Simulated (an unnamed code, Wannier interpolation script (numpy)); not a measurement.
# Strain and the Hall conductivities of HgS

How sensitive is the Hall response of HgS to the lattice?

Calculated with the unnamed code; PBEsol, plane waves, spinors with spin–orbit coupling; Wannier interpolation.

Report form: the programs' logs are mostly left out.

**1. The starting structure**

Symmetry: F-43m, No. 216, cubic system. Conventional cell: a = 5.852 Å, b = 5.852 Å, c = 5.852 Å, α = 90.00°, β = 90.00°, γ = 90.00°. Nearest to Hg lie 4 S at 2.53 Å. Nearest to S lie 4 Hg at 2.53 Å. Farther neighbours and most contacts between anions are not listed.

The cell is taken from the Crystallography Open Database. 

**2. SCF on spinors, the unnamed code**

Without spin–orbit coupling the spin Hall conductivity of a non-magnetic crystal vanishes, so the run uses two-component states. It also sets the energy scale for the windows of the Wannier step. A path through the zone is solved too, as a test for the model.

The input, input.yaml:

```yaml
crystal:
  lattice:
    - [0.0, 2.92585, 2.92585]
    - [2.92585, 0.0, 2.92585]
    - [2.92585, 2.92585, 0.0]
  atoms:
    - { symbol: Hg, position: [0.0, 0.0, 0.0] }
    - { symbol: S, position: [0.25, 0.25, 0.25] }
kpoints:
  mp_grid: { grid: [6, 6, 6] }
  band_path:
    path:
      - [0.0, 0.0, 0.0]
      - [-0.5, -0.5, 0.0]
      - [-0.375, -0.375, 0.25]
      - [-0.375, 0.0, 0.375]
      - [0.0, 0.0, 0.0]
      - [0.0, 0.0, 0.5]
    npoints: 15
scf:
  occupations: { method: fermi_dirac, width: 0.05 }
  n_extra_bands: 4
  max_iter: 120
hamiltonian:
  xc: pbesol
magnetization:
  noncollinear: true
  spin_orbit: true
output:
  write_bands: true
  eigenvalues: true
checkpoint:
  write: ck
```

Command:

```console
dft run input.yaml --threads 4 --pin off --max-ram 9216MiB --backend cpu --events-out ev --progress --plain --runs-dir out
```

The job ended after 1.9 s (4 threads of Intel Xeon Gold 6455B (Sapphire Rapids), shared host; peak memory 0.49 GiB).

Numbers from this step:

| Item | Value |
| --- | --- |
| Fermi energy | 8.278 eV |
| gap, the smaller of mesh and path | 0.045 eV |

The run, held to time reversal, converged; its Fermi energy lies at 8.28 eV on this program's zero.

**3. The Wannier set**

Hall sums need up to millions of k-points, far too many to solve directly. Wannier functions carry the Hamiltonian from a coarse mesh to any point. States in the frozen window are kept exactly on the mesh, and the wide outer window gives the s and p orbitals states to project on.

Trial orbitals: Hg 6s, Hg 5d, S 3s and S 3p (20 spinor functions). The windows are counted from the Fermi energy of the run before: outer to 10.0 eV above it, frozen to -0.3 eV.

input.yaml, the sections that differ from step 2:

```yaml
kpoints:
  mp_grid: { grid: [6, 6, 6] }
checkpoint:
  read: ck
output:
  wannier:
    kmesh: [4, 4, 4]
    projections:
      - { species: Hg, l: s, shell: 6 }
      - { species: Hg, l: d, shell: 5 }
      - { species: S, l: s, shell: 3 }
      - { species: S, l: p, shell: 3 }
    seedname: w
    disentanglement:
      window: [-5.24, 18.28]
      frozen_window: [-5.24, 7.96]
      conv_tol: 1.0e-07
      mix: 0.5
    minimise: true
    conv_tol: 1.0e-05
    max_iter: 1500
    write_tb: true
# crystal, scf, hamiltonian, magnetization: as in step 2
```

It took 2.6 s on 4 threads; peak memory 0.51 GiB; 7.5 s of CPU time.

Read from the output:

| Property | Result |
| --- | --- |
| gauge-invariant spread | 19.67 Å² |
| total spread | 22.44 Å² |
| line searches of the spread | 46 |
| subspace iterations | 23 |
| mean miss of frozen states between mesh points | 0.004165 eV |

**4. Interpolation on dense meshes**

Now the model is summed over the zone. Several meshes show the convergence; the finer ones use the symmetry of the state to skip equivalent points.

A script picks the subspace from the projections, lowers the spread by a short descent, and takes spin and orbital operators from the orthonormalised projections. Pairs of states closer than 0.02 eV are damped in the spin and orbital sums (the key broadening serves the optics alone). Meshes are rounded to multiples of the Wannier mesh, and the results are averaged over the point group, which imposes its zeros and equalities. The tops of the windows are set anew from the energies on the Wannier mesh. 

The input, berry.in:

```
seed = w
model = projections
fermi_energy = 8.28278
temperature = 100
threads = 4
meshes = 28 28 28  60 60 60  92 92 92
reduce_mesh = true
outer_window = -5.24 16.51
frozen_window = -5.24 8.21
subspace_iterations = 15
spread_steps = 150
start = atomic
broadening = 0.1
plane = -0.5 -0.5 -0.0  1 0 0  0 1 0
plane_points = 61
bands_file = bands.tsv
path = 0 0 0  -0.5 -0.5 0  -0.375 -0.375 0.25  -0.375 -0 0.375  0 0 0  -0 -0 0.5
check_window = 0.32
```

Command:

```console
python berry.py berry.in
```

Run time: 9 s. Hardware: 4 threads; peak memory 0.14 GiB.

The frozen window ends too close to the Fermi energy, so its sums are not taken as properties.

This step gave:

* least singular value of the projections: 0.5347
* miss along the path near the Fermi energy, r.m.s.: 0.008440 eV
* miss along the path near the Fermi energy, largest: 0.04239 eV

**5. Self-consistent run, the unnamed code**

The cell is changed (axial strain -0.040, counted from the unstrained cell), and the chain is run anew.

The cell differs from the one that the last finished run ended in (a 4.138 → 4.100 Å, b 4.138 → 4.223 Å, c 4.138 → 4.100 Å, α 60.0 → 59.0°, β 60.0 → 62.0°, γ 60.0 → 59.0°).

input.yaml, the sections that differ from step 3:

```yaml
crystal:
  lattice:
    - [0.0, 2.808816, 2.98618315]
    - [2.98618315, 0.0, 2.98618315]
    - [2.98618315, 2.808816, 0.0]
  atoms:
    - { symbol: Hg, position: [0.0, 0.0, 0.0] }
    - { symbol: S, position: [0.25, 0.25, 0.25] }
kpoints:
  mp_grid: { grid: [6, 6, 6] }
  band_path:
    path:
      - [0.0, 0.0, 0.0]
      - [0.5, 0.5, 0.0]
      - [0.25, 0.5, -0.25]
      - [0.0, 0.5, 0.0]
      - [0.0, 0.0, 0.0]
      - [-0.5, 0.0, -0.5]
    npoints: 15
output:
  write_bands: true
  eigenvalues: true
checkpoint:
  write: ck
# scf, hamiltonian, magnetization: as in step 3
```

Command:

```console
dft run input.yaml --threads 4 --pin off --max-ram 9216MiB --backend cpu --events-out ev --progress --plain --runs-dir out
```

The job ended after 2.3 s (4 threads; peak memory 0.56 GiB; 8.1 s of CPU time).

Numbers from this step:

```
Fermi energy                      : 8.282 eV
gap, the smaller of mesh and path : 0.066 eV
```

The run, held to time reversal, converged; its Fermi energy lies at 8.28 eV on this program's zero.

**6. The Wannier set**

The Wannier step is made anew for this run.

Trial orbitals: Hg 6s, Hg 5d, S 3s and S 3p (20 spinor functions). The windows are counted from 8.32 eV, midway between the highest filled and the lowest empty state of the run before: outer to 10.0 eV above it, frozen to -0.3 eV.

input.yaml, the sections that differ from step 5:

```yaml
kpoints:
  mp_grid: { grid: [6, 6, 6] }
checkpoint:
  read: ck
output:
  wannier:
    kmesh: [4, 4, 4]
    projections:
      - { species: Hg, l: s, shell: 6 }
      - { species: Hg, l: d, shell: 5 }
      - { species: S, l: s, shell: 3 }
      - { species: S, l: p, shell: 3 }
    seedname: w
    disentanglement: { window: [-5.23, 18.32], frozen_window: [-5.23, 8.0] }
# crystal, scf, hamiltonian, magnetization: as in step 5
```

The job ended after 2.9 s (4 threads; peak memory 0.55 GiB).

The run wrote the overlaps, projections and energies for the next step.

**7. Interpolation on dense meshes**

The script again builds its own model from the overlaps and sums it.

The input, berry.in:

```
seed = w
model = projections
fermi_energy = 8.31867
temperature = 100
threads = 4
meshes = 28 28 28  64 64 64  92 92 92
reduce_mesh = true
outer_window = -5.23 16.43
frozen_window = -5.23 8.25
subspace_iterations = 15
spread_steps = 150
start = atomic
broadening = 0.2
plane = -0.0 -0.5 -0.5  0 1 0  0 0 1
plane_points = 61
bands_file = bands.tsv
path = 0 0 0  0.5 0.5 0  0.25 0.5 -0.25  -0 0.5 -0  0 0 0  -0.5 0 -0.5
check_window = 0.33
```

Command:

```console
python berry.py berry.in
```

Elapsed: 15 s, on 4 threads; peak memory 0.13 GiB.

The frozen window ends too close to the Fermi energy, so its sums are not taken as properties.

Numbers from this step:

```yaml
least_singular_value_of_the_projections: 0.5439
miss_along_the_path_near_the_fermi_energy_r_m_s: 0.006403 eV
miss_along_the_path_near_the_fermi_energy_largest: 0.02585 eV
```

**8. Self-consistent run, the unnamed code**

The cell is changed (axial strain +0.040, counted from the unstrained cell), and the chain is run anew.

The cell differs from the one that the last finished run ended in (a 4.100 → 4.182 Å, b 4.223 → 4.057 Å, c 4.100 → 4.182 Å, α 59.0 → 61.0°, β 62.0 → 58.0°, γ 59.0 → 61.0°).

input.yaml, the sections that differ from step 6:

```yaml
crystal:
  lattice:
    - [0.0, 3.042884, 2.86903197]
    - [2.86903197, 0.0, 2.86903197]
    - [2.86903197, 3.042884, 0.0]
  atoms:
    - { symbol: Hg, position: [0.0, 0.0, 0.0] }
    - { symbol: S, position: [0.25, 0.25, 0.25] }
kpoints:
  mp_grid: { grid: [6, 6, 6] }
  band_path:
    path:
      - [0.0, 0.0, 0.0]
      - [0.5, 0.5, 0.0]
      - [0.75, 0.5, 0.25]
      - [0.5, 0.0, 0.0]
      - [0.0, 0.0, 0.0]
      - [0.5, 0.0, 0.5]
    npoints: 15
output:
  write_bands: true
  eigenvalues: true
checkpoint:
  write: ck
# scf, hamiltonian, magnetization: as in step 6
```

Command:

```console
dft run input.yaml --threads 4 --pin off --max-ram 9216MiB --backend cpu --events-out ev --progress --plain --runs-dir out
```

It took 2.4 s on 4 threads; peak memory 0.53 GiB.

This step gave:

```
Fermi energy                      : 8.299 eV
gap, the smaller of mesh and path : 0.059 eV
```

The run, held to time reversal, converged; its Fermi energy lies at 8.30 eV on this program's zero.

**9. Overlaps and projections**

Trial orbitals: Hg 6s, Hg 5d, S 3s and S 3p (20 spinor functions). The windows are counted from the Fermi energy of the run before: outer to 10.0 eV above it, frozen to -0.3 eV.

input.yaml, the sections that differ from step 8:

```yaml
kpoints:
  mp_grid: { grid: [6, 6, 6] }
checkpoint:
  read: ck
output:
  wannier:
    kmesh: [4, 4, 4]
    projections:
      - { species: Hg, l: s, shell: 6 }
      - { species: Hg, l: d, shell: 5 }
      - { species: S, l: s, shell: 3 }
      - { species: S, l: p, shell: 3 }
    seedname: w
    disentanglement: { window: [-5.23, 18.3], frozen_window: [-5.23, 7.98] }
# crystal, scf, hamiltonian, magnetization: as in step 8
```

The job ended after 2.8 s (4 threads; peak memory 0.55 GiB; 8.9 s of CPU time).

The run wrote the overlaps, projections and energies for the next step.

**10. Sums over the zone**

The input, berry.in:

```
seed = w
model = projections
fermi_energy = 8.30084
temperature = 100
threads = 4
meshes = 28 28 28  64 64 64  92 92 92
reduce_mesh = true
outer_window = -5.23 16.35
frozen_window = -5.23 8.24
subspace_iterations = 15
spread_steps = 150
start = atomic
broadening = 0.1
plane = -0.5 -0.0 -0.5  1 0 0  0 0 1
plane_points = 61
bands_file = bands.tsv
path = 0 0 0  0.5 0.5 0  0.75 0.5 0.25  0.5 0 0  0 0 0  0.5 0 0.5
check_window = 0.33
```

Command:

```console
python berry.py berry.in
```

The job ended after 16 s (4 threads; peak memory 0.14 GiB; 56 s of CPU time).

The frozen window ends too close to the Fermi energy, so its sums are not taken as properties.

Read from the output:

```
least singular value of the projections            : 0.5389
miss along the path near the Fermi energy, r.m.s.  : 0.007896 eV
miss along the path near the Fermi energy, largest : 0.03450 eV
```

**11. Outcome**

```
comparison : none obtained
```

What this shows: Fewer than two runs gave values that stand (unstrained: the model missed its limits, axial strain -0.040: the model missed its limits and axial strain +0.040: the model missed its limits), so the series gives no comparison.

[Logs and program files are shortened in this print: banners, set-up blocks, solver, clock and traceback lines can be left out without a mark of their own.]

[Logs are printed without paths, hosts, clocks, repeated set-up lines and the standing remarks that a program may print on its own settings, such as how far it seeks lower states.]

[Hosts, paths, dates, database ids (printed as entryN), source tags and the programs' standing remarks are cut or masked in the printed files.]

[Where a cell is said to come from a database of computed structures, the database is the Materials Project.]

[Lattice constants of own cells that a recipe calls measured were typed without a cited source.]
